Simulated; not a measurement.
# One crystal, many levels of theory: WS2 (Tungstenite), part 2 of 2

Wanted: a ladder of band gaps for WS2 (Tungstenite), from density functionals to G0W0.

Density functionals, hybrids and G0W0, plane waves, PAW. Known limits of the many-body steps: finite bands, screening cutoff and k mesh; no spin-orbit coupling in G0W0.

So far. Step 5 (HSE06+SOC on the 6×6×2 mesh): Over mesh and listed points the gap is 1.447 eV, from k = Γ to k = (0.167, 0.167, 0.000). The least direct gap found is 2.126 eV, at k = (0.333, 0.333, 0.000). HSE06+SOC against HSE06: 1.447 − 1.501 = −0.054 eV, with the same mesh, set of files (read in its fully relativistic form for the spin-orbit run) and cutoff, and both edges at the same k points.

In doubt: masses and optical values from hybrid runs of this build are listed as unsure (step 7), which bears on the screening that GW takes from such a start.

**7. G0W0@HSE06, 9×9×2 mesh, 631 empty bands, screening to 190 eV, hard PAW files**

This step: G0W0 on HSE06, plane waves, PAW.

The input, input.yaml:

```yaml
crystal:
  lattice:
    - [3.1532, 0.0, 0.0]
    - [-1.5766, 2.7307513032, 0.0]
    - [0.0, 0.0, 12.323]
  atoms:
    - { symbol: W, position: [0.3333333333, 0.6666666667, 0.25] }
    - { symbol: W, position: [0.6666666667, 0.3333333333, 0.75] }
    - { symbol: S, position: [0.3333333333, 0.6666666667, 0.6225] }
    - { symbol: S, position: [0.6666666667, 0.3333333333, 0.1225] }
    - { symbol: S, position: [0.3333333333, 0.6666666667, 0.8775] }
    - { symbol: S, position: [0.6666666667, 0.3333333333, 0.3775] }
kpoints:
  mp_grid: { grid: [9, 9, 2] }
hamiltonian:
  xc: hse06
  pseudopotentials: { kind: paw, source: dft }
scf:
  occupations: { method: fixed }
gw:
  n_empty_bands: 631
  ecut_chi: 190.0
  qp_bands: [v2, c2]
  qp_kpoints: band_edges
  screening: { model: contour_deformation }
```

On the command line:

```bash
dft run input.yaml --threads 3 --pin off --max-ram 92160MiB --backend cuda --events-out ev --progress --plain --runs-dir out --devices 1 --max-vram 13GiB  # rebuilt from the run's record
```

Numbers of over 12 decimals in the logs are rounded to 6 here.

What it wrote:

```text
GPUs: using 1 of 1 available (devices: 1).
[...]
GPU FFT provider: cuFFT
GPU libraries: cuBLAS 13.8.2, cuFFT 12.4.0, cuSOLVER 12.3.4
Crystal: 6 atoms, lattice volume = 106.108 Å³
Basis set: ecut = 760 eV, 5029 PW (Γ)
Bands: 48, of which v1, the nominal top of the filled ones, is band 40 counted from 1 (39 counted from 0)
Symmetry: 24 space group operations
[...]
k-points: 24 of 162
[...]
1    41     15.9873   -13.5983    -4.3290   -17.8592  0.7815    15.9192    15.9191  root
     1    42     15.9873   -13.5983    -4.3290   -17.8592  0.7815    15.9192    15.9191  root
[...]
23    39     12.3088   -18.6393     0.2496   -18.2215  0.7850    12.1405    12.1407  root
    23    40     12.3088   -18.6393     0.2496   -18.2215  0.7850    12.1405    12.1407  root
    23    41     14.7585   -15.6944    -3.8631   -19.5184  0.7822    14.7195    14.7194  root
    23    42     14.7585   -15.6944    -3.8631   -19.5184  0.7822    14.7195    14.7194  root
[key lines of the parts left out:]
Free energy (F): -39378.623603 eV
Fermi energy:    12.990815 eV
```

Run time: 9.4 min. Hardware: 1 × NVIDIA H100 80GB HBM3 (shared by 6 runs) with 3 threads of AMD EPYC 7R13 (Zen 3), shared host; peak memory 9.5 GiB; 16 min of CPU time.

This step gave:

| Property | Result |
| --- | --- |
| bands summed | 671 |
| RPA ε∞ on this mesh (eigenvalues) | 4.965, 10.74, 10.74 |
| plane waves in the screening matrix | 663 |
| G0W0 gap over the corrected points | 1.699 eV |
| k of the valence top | 0, 0, 0 |
| k of the conduction bottom | 0.1111, 0.2222, 0 |
| starting gap on the mesh | 1.617 eV |
| Z at the valence top | 0.7817 |
| Z at the conduction bottom | 0.7902 |
| least direct G0W0 gap over the corrected points | 2.454 eV |

Over 13 of 24 irreducible mesh points the G0W0 gap is 1.699 eV, from k = Γ to k = (0.111, 0.222, 0.000). The HSE06 gap of this run on the mesh is 1.617 eV. The two states that bound the G0W0 gap lie that far apart at the start, so the correction of the gap is 1.699 − 1.617 = +0.082 eV. G0W0@HSE06 against G0W0@PBE with 671 bands (a further run, in the table below): 1.699 − 1.496 = +0.203 eV, with the same mesh, files and cutoffs, and both edges at the same k points.

**8. Gap and time by level**

Each gap is the least one over the points named; times are wall times on shared hosts, not benchmarks. A G0W0 time includes the run's own self-consistent start. Runs with listed points see these and the mesh alone, so an edge that moves elsewhere is missed. Rows marked * are further runs, not shown as steps, whose inputs differ from the G0W0 step on the same start in the columns given; solver thresholds can differ too.

```
     level     mesh       files, cutoff  bands summed, screening                            points  gap (eV)  valence top      conduction bottom  least direct gap (eV)     time
       PBE  12×12×2  soft_2 PAW, 420 eV                        -                     mesh and path     0.976            Γ  (0.167, 0.167, 0.000)                  1.839    7.8 s
   PBE+SOC  12×12×2  soft_2 PAW, 420 eV                        -            mesh and listed points     0.931            Γ  (0.167, 0.167, 0.000)                  1.648    7.2 s
     HSE06    6×6×2  soft_2 PAW, 420 eV                        -            mesh and listed points     1.501            Γ  (0.167, 0.167, 0.000)                  2.335     33 s
 HSE06+SOC    6×6×2  soft_2 PAW, 420 eV                        -            mesh and listed points     1.447            Γ  (0.167, 0.167, 0.000)                  2.126     65 s
 G0W0@PBE*    9×9×2    hard PAW, 760 eV              317, 110 eV  13 of 24 irreducible mesh points     1.456            Γ  (0.111, 0.222, 0.000)                  2.302  1.7 min
 G0W0@PBE*    9×9×2    hard PAW, 760 eV              671, 190 eV  13 of 24 irreducible mesh points     1.496            Γ  (0.111, 0.222, 0.000)                  2.287  5.3 min
  G0W0@PBE    9×9×2    hard PAW, 760 eV             1108, 270 eV  13 of 24 irreducible mesh points     1.510            Γ  (0.111, 0.222, 0.000)                  2.273    8 min
 G0W0@PBE*  12×12×2    hard PAW, 760 eV              317, 110 eV  16 of 38 irreducible mesh points     1.339            Γ  (0.167, 0.167, 0.000)                  2.296  7.8 min
G0W0@HSE06    9×9×2    hard PAW, 760 eV              671, 190 eV  13 of 24 irreducible mesh points     1.699            Γ  (0.111, 0.222, 0.000)                  2.454  9.4 min
```

**9. Results**

| Quantity | Value |
| --- | --- |
| PBE, over mesh and path | 0.976 eV |
| PBE+SOC, over mesh and listed points | 0.931 eV |
| HSE06, over mesh and listed points | 1.501 eV |
| HSE06+SOC, over mesh and listed points | 1.447 eV |
| G0W0@PBE (1108 bands, 9×9×2), over 13 of 24 irreducible mesh points | 1.510 eV |
| G0W0@HSE06, over 13 of 24 irreducible mesh points | 1.699 eV |
| known limits | finite bands, screening cutoff and k mesh; no spin-orbit coupling in G0W0 |

The rows run from 0.931 eV (PBE+SOC) to 1.699 eV (G0W0@HSE06). They differ in mesh, files, plane-wave cutoff, bands and screening cutoff of G0W0 and the points over which the gap was sought as well as in level, so only pairs that share these are like for like. PBE+SOC against PBE: 0.931 − 0.976 = −0.045 eV, with the same mesh, set of files (read in its fully relativistic form for the spin-orbit run) and cutoff, and both edges at the same k points. The spin-orbit run sees mesh and listed points alone, so its gap is an upper bound: the coupling can move an edge off these points, and the change over the zone, its sign included where it is small, is not known. HSE06+SOC against HSE06: 1.447 − 1.501 = −0.054 eV, with the same mesh, set of files (read in its fully relativistic form for the spin-orbit run) and cutoff, and both edges at the same k points. The spin-orbit run sees mesh and listed points alone, so its gap is an upper bound: the coupling can move an edge off these points, and the change over the zone, its sign included where it is small, is not known. G0W0@HSE06 against G0W0@PBE with 671 bands: 1.699 − 1.496 = +0.203 eV, with the same mesh, files and cutoffs, and both edges at the same k points. G0W0@PBE (1108 bands, 9×9×2) moves the gap of its own start on the mesh by 1.510 − 1.083 = +0.427 eV, between the same two levels. Over mesh and path, PBE puts the conduction bottom at k = (0.167, 0.167, 0.000), where no G0W0 correction was computed. The G0W0 gap over the whole zone is therefore not known from this run; at its settings it can only be equal to or under the 1.510 eV found, and no correction is carried over from another point. For the start itself the gap is 0.976 eV over mesh and path and 1.083 eV on the mesh of the G0W0 run, in runs that differ in mesh (12×12×2 and 9×9×2), files (soft_2 PAW and hard PAW) and plane-wave cutoff (420 eV and 760 eV). G0W0@HSE06 moves the gap of its own start on the mesh by 1.699 − 1.617 = +0.082 eV, between the same two levels. Over mesh and listed points, HSE06 puts the conduction bottom at k = (0.167, 0.167, 0.000), where no G0W0 correction was computed. The G0W0 gap over the whole zone is therefore not known from this run; at its settings it can only be equal to or under the 1.699 eV found, and no correction is carried over from another point. For the start itself the gap is 1.501 eV over mesh and listed points and 1.617 eV on the mesh of the G0W0 run, in runs that differ in mesh (6×6×2 and 9×9×2), files (soft_2 PAW and hard PAW) and plane-wave cutoff (420 eV and 760 eV). What spin-orbit coupling does to the G0W0 levels was not computed, so no sum with the G0W0 gap is formed. For G0W0@PBE: from 317 bands and 110 eV to 1108 bands and 270 eV the gap moves by 1.510 − 1.456 = +0.054 eV (rung by rung 1.456, 1.496, 1.510 eV); bands and screening cutoff rise together, so their parts are not told apart. A line in one over the bands through the two highest rungs gives 1.510 + (1.510 − 1.496) × 671 / (1108 − 671) = 1.531 eV, and through the pair below 1.496 + (1.496 − 1.456) × 317 / (671 − 317) = 1.532 eV. The two agree within 0.03 eV and the same two states bound the gap in each rung, so 1.531 eV is taken as an estimate of the limit on this mesh. The other G0W0 rows are shown at one basis each (671 bands), so their distance from the limit is not known here. With the 12×12×2 mesh in place of the 9×9×2 mesh and all else as in the G0W0@PBE row with 317 bands, the gap differs by 1.339 − 1.456 = −0.117 eV, and that of the start by 0.977 − 1.083 = −0.106 eV; an edge lies at another k point, so this need not be the shift of one pair of states. The G0W0 runs are scalar-relativistic. G0W0 is shown with one set of atomic data (hard PAW), so the error from the files is not known here. Failed or unusable runs of this series, left out of the table: G0W0@PBE0 (9×9×2 mesh, hard PAW files, 760 eV, 631 empty bands) reached its time limit after 10 min.

[Paths, hosts, dates, memory and timing lines, banners, echoed tables and standing remarks are left out of the program output.]

[Logs are printed without paths, hosts, clocks, repeated set-up lines and the standing remarks that a program may print on its own settings, such as how far it seeks lower states.]

[Runs of the session that timed out or met a known fault of the program may be left out.]

[Cells called generated may have been cut or substituted from an entry of the Crystallography Open Database or the Materials Project.]

[Hosts, paths, dates, database ids (printed as entryN), source tags and the programs' standing remarks are cut or masked in the printed files.]

[Where an RPA ε∞ is given, it is that of the G0W0 mesh and is not shown converged in it. Names of k-points follow the symmetry that the program found, which can be lower than the space group named. Band edges on a path are those of the sampled points; other points can move an edge, and change direct to indirect where valleys lie close.]

[Hybrid gaps are those of their k-mesh and are not shown converged in it.]
